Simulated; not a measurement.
# The hydrogen interstitial H_i (8-fold void) in SiO2 (P3_121) at charge −1, part 2 of 2

One charge state (−1) of a hydrogen interstitial in SiO2 (P3_121), run in a cell of 72 host atoms with 1 H put in.

Plane-wave PAW DFT, r2SCAN; relaxation and single points of a defect supercell at fixed charge in a uniform background.

So far: The structure; Relaxing the atoms, r2SCAN.

### 2. Relaxing the atoms, r2SCAN (continued)

Level of this step: plane-wave PAW DFT, r2SCAN; relaxation of all atoms of a defect supercell at fixed charge in a uniform background.

Step by step:

| step | energy less that of the first step (eV) | largest force component (eV/Å) |
| --- | --- | --- |
| 1 | 0.0000 | 4.7337 |
| 2 | -2.4755 | 4.1410 |
| 3 | -4.4537 | 1.6112 |
| 4 | -4.9487 | 0.5236 |
| 5 | -5.0784 | 0.6187 |
| 6 | -5.1752 | 0.8533 |
| 7 | -5.3963 | 1.2860 |
| 8 | -5.3948 | 3.6042 |
| 9 | -5.7093 | 0.5490 |
| 10 | -5.8489 | 0.2586 |
| 11 | -5.9130 | 0.1592 |
| 12 | -5.9238 | 0.2066 |
| 13 | -5.9294 | 0.2408 |
| 14 | -5.9342 | 0.0363 |
| 15 | -5.9342 | 0.0355 |
| 16 | -5.9343 | 0.0087 |

Relaxation step 8 was tried and not accepted.

The atoms that moved most (Å, from the sites as typed, ahead of the random displacement):

| atom | dx | dy | dz | length |
| --- | --- | --- | --- | --- |
| H73 | 0.418 | 0.325 | -0.232 | 0.578 |
| Si1 | -0.379 | -0.067 | 0.133 | 0.407 |
| O13 | 0.020 | 0.113 | -0.258 | 0.282 |
| O18 | -0.259 | -0.015 | 0.067 | 0.268 |
| O54 | -0.130 | 0.043 | -0.229 | 0.267 |
| Si47 | -0.228 | 0.056 | 0.119 | 0.263 |
| O7 | 0.207 | 0.052 | 0.136 | 0.253 |
| O49 | -0.192 | 0.058 | 0.074 | 0.214 |

The largest force component ends at 0.0087 eV/Å, within the tolerance of 0.02 eV/Å. The energy fell by 5.93 eV, counted from the randomly displaced start.

Neighbours of H73 at the end:

| atom | distance (Å) |
| --- | --- |
| Si1 | 1.518 |
| O7 | 2.196 |
| O13 | 2.231 |
| O5 | 2.323 |
| O6 | 2.509 |
| O54 | 2.516 |
| Si11 | 2.710 |
| O59 | 2.781 |
| Si21 | 2.792 |
| O44 | 2.820 |

Among the atoms that came to bonding distance: Si1–H73 1.52 Å (from 2.47).

### 3. Single point on the relaxed structure

Defect states can disperse in a cell of this size, so the energy is taken again at a 2×2×2 shifted mesh, on the relaxed structure. This run also reports how far each state near the gap is spread.

The sampling is now a 2×2×2 shifted mesh.

Contents of qm1.point/input.yaml:

```yaml
crystal:
  checkpoint: "../qm1.relax.run"
  host: checkpoint
total_charge: -1
basis:
  ecutwfc: 500
  xc_grid: 2
hamiltonian:
  xc: r2scan
kpoints:
  mp_grid: { grid: [2, 2, 2], shift: [0.5, 0.5, 0.5] }
scf:
  occupations: { method: fermi_dirac, width: 0.01 }
  max_iter: 80
output:
  forces: true
  eigenvalues: true
  charged_corrections:
    epsilon: [2.49, 2.49, 2.52]
    static_epsilon: [4.62, 4.62, 4.85]
    defect_position: [1.0, 0.173454, 0.083333]
  eigenstates: { localisation: true }
  populations: true
  band_densities: [{ bands: [v1, v1] }, { bands: [c1, c1] }]
  write_density: true
  write_potential: true
  volumetric_format: npy
  elf: true
checkpoint:
  read: "../qm1.relax.run"
  write: "../qm1.point.run"
  compress: false
  write_wavefunctions: false
  write_every: 100000
```

The run is started by

```console
dft run input.yaml --threads 4 --pin off --max-ram 7536MiB --backend cpu --events-out ev --progress --plain --runs-dir out
```

Numbers of over 12 decimals in the logs are rounded to 6 here.

Log:

```text
[...]
crystal.checkpoint: the structure is that of <dir>, a `relax` run, at its step 16: its result, under r2scan at a charge of -1 e; 73 atoms read, 0 with a starting moment; crystal.structure_sha256 for this input is
[...]
Crystal: 73 atoms, lattice volume = 908.723 Å³
Basis set: ecut = 500 eV, 23025 PW (Γ), exchange–correlation on 144×144×160 points (8 copies of the dense FFT grid, shifted against one another)
Bands: 266, of which v1, the nominal top of the filled ones, is band 193 counted from 1 (192 counted from 0)
Symmetry: 1 space group operations
[...]
k-points: 4 of 8 (time reversal used)
[...]
Stability of the state it starts from, as read at its close in the unpolarized treatment: not read negative (Ritz values of 1 − χ₀K, real part plus size of imaginary part, from 0.97 to 1.1, by its mixing steps under no symmetry)
[...]
SCF iter   4: F=-42730.111410 eV  HF=-42730.111410 eV  |F-HF|=1.81e-8  |Δ(HF+E_count)|=   6.53e-8  Δρ=3.12e-6  dr2=7.81e-8  dr2_τ=4.83e-9  ethr=2.59e-11  ⟨swp⟩=11.2  Hψ=7880  notcnv=0
SCF 1 converged in 4 iterations: F = -42730.111410 eV  dr2 = 7.81e-8
[...]
SCF converged after 4 iterations
Free energy (F): -42730.111410 eV
[...]
Internal energy: -42730.111410 eV  (E = F + TS)
E sigma→0 (E₀):  -42730.111410 eV
Fermi energy:    6.732731 eV
[...]
--- Forces (eV/Å), atoms counted from 1 ---
  atom   1  Si     0.01600620    -0.00492717    -0.00161731
  atom   2  Si     0.00123441    -0.00039082    -0.00193307
  [... 3 atoms left out ...]
  atom   6  O     -0.00215493     0.00782893     0.00022607
  atom   7  O     -0.00432997     0.00401659    -0.00504378
  [... 5 atoms left out ...]
  atom  13  O      0.00243656    -0.00183927     0.00450020
  [... 25 atoms left out ...]
  atom  39  Si    -0.00325419    -0.00239389     0.00713965
  [... 3 atoms left out ...]
  atom  43  O     -0.00278898     0.00178623    -0.00459995
  atom  44  O      0.00518646    -0.00197911    -0.00260909
  [... 9 atoms left out ...]
  atom  54  O     -0.00055971     0.00002525    -0.00519300
  [... 4 atoms left out ...]
  atom  59  O      0.00294650     0.00450606     0.00102784
  [... 13 atoms left out ...]
  atom  73  H     -0.01437784    -0.00279269     0.00808149
  max |Σ_I F_I| component: 5.15e-3 eV/Å
[...]
F Makov-Payne    = n/a  (the rows are of the electrons' constant alone; dft place-levels tells what screens the charge)
[...]
--- Band table (eV) ---
[...]
[... further k-points left out ...]
--- Löwdin populations: 73 sites ---
  site symbol       q [e]
     0     Si      2.4121
     1     Si      2.1412
  [... 3 atoms left out ...]
     5      O      6.8215
     6      O      6.8335
  [... 5 atoms left out ...]
    12      O      6.8269
  [... 25 atoms left out ...]
    38     Si      2.1405
  [... 3 atoms left out ...]
    42      O      6.8285
    43      O      6.8251
  [... 9 atoms left out ...]
    53      O      6.8230
  [... 4 atoms left out ...]
    58      O      6.8238
  [... 13 atoms left out ...]
    72      H      1.2891
  spilling = 0.013535 (of n_electrons = 386.000000)
--- Band densities, each state counted as filled ---
  window                                       electrons  max residual (eV)  cut levels
  bands: [v1, v1]                               2.000000             1.4e-9           0
  bands: [c1, c1]                               2.000000             9.1e-5           0
```

It took 92 s on 4 threads of Arm Neoverse V2, shared host; peak memory 5.3 GiB; 6 min of CPU time.

The column dr2 measures how far the density is from self-consistency, as an energy; F and HF (Harris–Foulkes) agree once it is small.

Under r2SCAN at a 2×2×2 shifted mesh the largest force component on this structure is 0.02 eV/Å.

From eigenstates.tsv, first k-point; energies on the run's zero. The participation number counts the atoms that a state is spread over, of 73; bands count from 0.

| spin | band | energy (eV) | occupation | participation | largest share on | share |
| --- | --- | --- | --- | --- | --- | --- |
| both | 187 | 1.934 | 2.00 | 31.3 | O41 | 0.07 |
| both | 188 | 1.988 | 2.00 | 24.3 | O49 | 0.12 |
| both | 189 | 2.278 | 2.00 | 5.8 | O5 | 0.34 |
| both | 190 | 2.544 | 2.00 | 3.3 | O18 | 0.53 |
| both | 191 | 2.915 | 2.00 | 3.0 | O18 | 0.54 |
| both | 192 | 4.364 | 2.00 | 3.4 | H73 | 0.49 |
| both | 193 | 9.493 | 0.00 | 62.6 | O70 | 0.03 |
| both | 194 | 10.160 | 0.00 | 53.4 | O50 | 0.04 |
| both | 195 | 10.236 | 0.00 | 49.5 | O4 | 0.04 |
| both | 196 | 10.447 | 0.00 | 52.9 | O58 | 0.04 |
| both | 197 | 10.888 | 0.00 | 59.0 | O31 | 0.03 |

Under r2SCAN at the first k-point of a 2×2×2 shifted mesh, the highest filled state is spread over 3 of 73 atoms, and the lowest empty one, 5.13 eV above it, is spread over 63 of 73 atoms.

Löwdin populations of the atoms near the centre, and their excess over far atoms of the same element, which can also hold differences between inequivalent host sites (the log counts sites from 0):

| atom | distance from the centre (Å) | electrons | excess |
| --- | --- | --- | --- |
| H73 | 0.58 | 1.289 | - |
| Si1 | 2.07 | 2.412 | 0.266 |
| O59 | 2.33 | 6.824 | -0.004 |
| O44 | 2.34 | 6.825 | -0.002 |
| Si39 | 2.41 | 2.141 | -0.006 |
| O6 | 2.47 | 6.822 | -0.006 |
| O7 | 2.48 | 6.833 | 0.006 |
| O54 | 2.51 | 6.823 | -0.005 |

Smooth density of the highest filled band in the ac plane at fractional y = 0.173, through the centre, with atoms of O and H within 0.45 Å of it.

Values in Å⁻³, 13 rows by 16 columns, each cell a mean:
```
0.02 0.03 0.02 0.00 0.00 0.00 0.00 0.00 0.00 0.00 0.00 0.00 0.00 0.00 0.00 0.01
0.01 0.09 0.06 0.00 0.00 0.00 0.00 0.00 0.00 0.00 0.00 0.00 0.00 0.00 0.00 0.00
0.00 0.02 0.04 0.01 0.00 0.00 0.00 0.00 0.00 0.00 0.00 0.00 0.00 0.00 0.00 0.00
0.00 0.00 0.00 0.00 0.00 0.00 0.00 0.00 0.00 0.00 0.00 0.00 0.00 0.00 0.00 0.00
0.00 0.00 0.00 0.00 0.00 0.00 0.00 0.00 0.00 0.00 0.00 0.00 0.00 0.00 0.00 0.00
0.00 0.00 0.00 0.00 0.00 0.00 0.00 0.00 0.00 0.00 0.00 0.00 0.00 0.00 0.00 0.00
0.00 0.00 0.00 0.00 0.00 0.00 0.00 0.00 0.00 0.00 0.00 0.00 0.00 0.00 0.00 0.00
0.00 0.00 0.00 0.00 0.00 0.00 0.00 0.00 0.00 0.00 0.00 0.00 0.00 0.00 0.00 0.00
0.00 0.00 0.00 0.00 0.00 0.00 0.00 0.00 0.00 0.00 0.00 0.00 0.00 0.00 0.00 0.00
0.00 0.00 0.00 0.00 0.00 0.00 0.00 0.00 0.00 0.00 0.00 0.00 0.00 0.00 0.00 0.00
0.01 0.01 0.00 0.03 0.01 0.01 0.00 0.00 0.00 0.00 0.00 0.00 0.00 0.00 0.00 0.01
0.22 0.19 0.03 0.12 0.06 0.03 0.01 0.00 0.00 0.00 0.00 0.00 0.00 0.00 0.01 0.05
0.30 0.31 0.07 0.00 0.00 0.00 0.00 0.00 0.00 0.00 0.00 0.00 0.00 0.00 0.01 0.06
```
Columns run along a (9.8 Å), rows up along c (10.8 Å). Atoms in or near the plane, at fractional coordinates: O at (0.14, 0.39), O at (0.23, 0.12), O at (0.14, 0.87), O at (0.20, 0.60), O at (0.64, 0.39), O at (0.71, 0.10), O at (0.62, 0.90), O at (0.70, 0.61), H at (0.06, 0.06).

Smooth density of the lowest empty band in the ac plane at fractional y = 0.173, through the centre, with atoms of O and H within 0.45 Å of it.

Ten steps, logarithmic in the rise over the least value, from '_' (0.01 × 1e-2 Å⁻³) to '@' (1.19 × 1e-2 Å⁻³), each cell a mean:
```
::::::::--++**++==::::--==++==::::--==**####**++====----
==..__::::==++==--::::==++++--==####====**##**==--==++++
++::++##++::--------==++****--==%%%%++--++**++====++****
==::**%%**::::======++++++++==::====::==++**++++++++++++
==--::==::..--========----==++====--==++******++========
++++--------==++++==--::::==++++++++**********++======++
++++++========++++++==----==++********++++++****++==++++
****++++--::::::==++**************++==------==**********
****++==::++##**::++**##########**++--**%%##::++**##****
******++::##@@@@--++**##########****--##@@%%--++**######
******++====**++--++****##########**++==++====**********
******++++++++++****++++****####****************++++****
**++------++######++--==++****++----==++####**==--==++**
**--**%%**--**##**==--==**##**--**%%%%==++****==--==**##
**--%%@@%%--++****++++****##**--##@@%%====****++++**####
**====**==::++************++++====**++--++******++******
**++==::::==++**********++==****++====++******++====--==
++++++======++++++**++++++++**####************++----::==
========--------========++++******************++==------
----::::....--==::::--==++++******++==------==++++====--
----::..__..**%%**..::==++++****++++::++%%##----++++==--
++****++--..==##**..::==++++****++==::##@@@@++::==++==--
**####**==::::--..__::--==++++++++++--==****::--====----
==++**++--==++==--::::--==++++++++++++++++++++++====--::
```
Columns run along a (9.8 Å), rows up along c (10.8 Å). Atoms in or near the plane, at fractional coordinates: O at (0.14, 0.39), O at (0.23, 0.12), O at (0.14, 0.87), O at (0.20, 0.60), O at (0.64, 0.39), O at (0.71, 0.10), O at (0.62, 0.90), O at (0.70, 0.61), H at (0.06, 0.06).

Electrostatic potential energy in the ac plane at fractional y = 0.173, through the centre, with atoms of O and H within 0.45 Å of it. With pseudopotentials it is smooth inside the atoms' cores, unlike the true potential.

Ten even steps from '0' (-32 eV) to '9' (10 eV), each cell a mean:
```
9997656899999999877556799999
8986788999987786215777899988
6741289999752364004899998755
2641389998620047668999998510
1688999998742368999999997510
5799999999877789999999998754
8999999999999999999999999888
9999999999999999999989999999
9999952589999999999525899999
9999710179999999998302899999
9999842589999999987535789999
9998753578999999987424689999
9998754578999999987545789999
8852377789988788412677899887
5610168999874235100599998753
1553589999850004545899998510
3689999999851015799999998521
7899999999876567899999998766
9999999999998889999999999888
9999997689999999999999999999
9999961039999999999523799999
9899851049999999998200599999
8578655689999999998523799999
9987424799999999987546799999
```
Columns run along a (9.8 Å; values clipped at the 3rd and 97th percentile), rows up along c (10.8 Å). Atoms in or near the plane, at fractional coordinates: O at (0.14, 0.39), O at (0.23, 0.12), O at (0.14, 0.87), O at (0.20, 0.60), O at (0.64, 0.39), O at (0.71, 0.10), O at (0.62, 0.90), O at (0.70, 0.61), H at (0.06, 0.06).

From the caveats of place-levels on the r2SCAN run of this state at a 2×2×2 shifted mesh, each cut to its opening words:

- charge −1: its alignment with the host at atomic sites is doubtful: the mean over the far sites moves by -0.0701 eV from their farther parts to their nearer, more than [...]
- charge −1: its displacements don't fall off away from the defect: farther atoms stand 0.09 Å off the host's places

### 4. Summary of results

| Property | Result |
| --- | --- |
| charge | −1 |
| total moment | none, the run has no spin polarisation |
| energy gained in the first finished relaxation of this state as set up | 5.93 eV, from the start as set up |
| largest displacement from the places given at the start | 0.58 Å |
| neighbours of H73 | Si 1.52, O 2.20, O 2.23, O 2.32, O 2.51, O 2.52 Å |
| correction by place-levels, image charge and alignment (r2SCAN) | 0.36 eV |
| highest filled state at the first k-point | spread over 3 of 73 atoms |
| lowest empty state at the first k-point | 5.13 eV above it, spread over 63 of 73 atoms |

What this shows: At charge −1 the cell relaxes by 5.93 eV from its start (a figure that depends in part on that start) in its first finished relaxation; after the last one (r2SCAN) atoms stand up to 0.58 Å from the places given at the start; at the first k-point the highest filled state is spread over 3 of 73 atoms and the lowest empty one lies 5.13 eV above it. place-levels (r2SCAN) holds charge −1 at 0 μB, and puts (0/−1) at 3.84 eV (no change of the lowest state) above the valence top, with a gap of 6.60 eV. The energy fell by 5.934 eV from the randomly displaced start; against the sites as typed, H73 ends farthest off, by 0.58 Å. Against a neutral run at the same places, place-levels reads the difference in charge as narrow (0.79 Å where it is widest against the cell, wide from 1.48 Å); the carrier so read can be that of either run. Limits: r2SCAN makes the gap too small and tends to spread out bound carriers.

[Logs are printed without paths, hosts, clocks, repeated set-up lines and the standing remarks that a program may print on its own settings, such as how far it seeks lower states.]

[Hosts, paths, dates, database ids (printed as entryN), source tags and the programs' standing remarks are cut or masked in the printed files.]

[A defect's name tells the site on which it was built; relaxed atoms can leave that site.]

[For some hosts the program warned that the k-mesh of the response run may be too coarse for force constants and the static dielectric constant; such warnings are not shown here.]
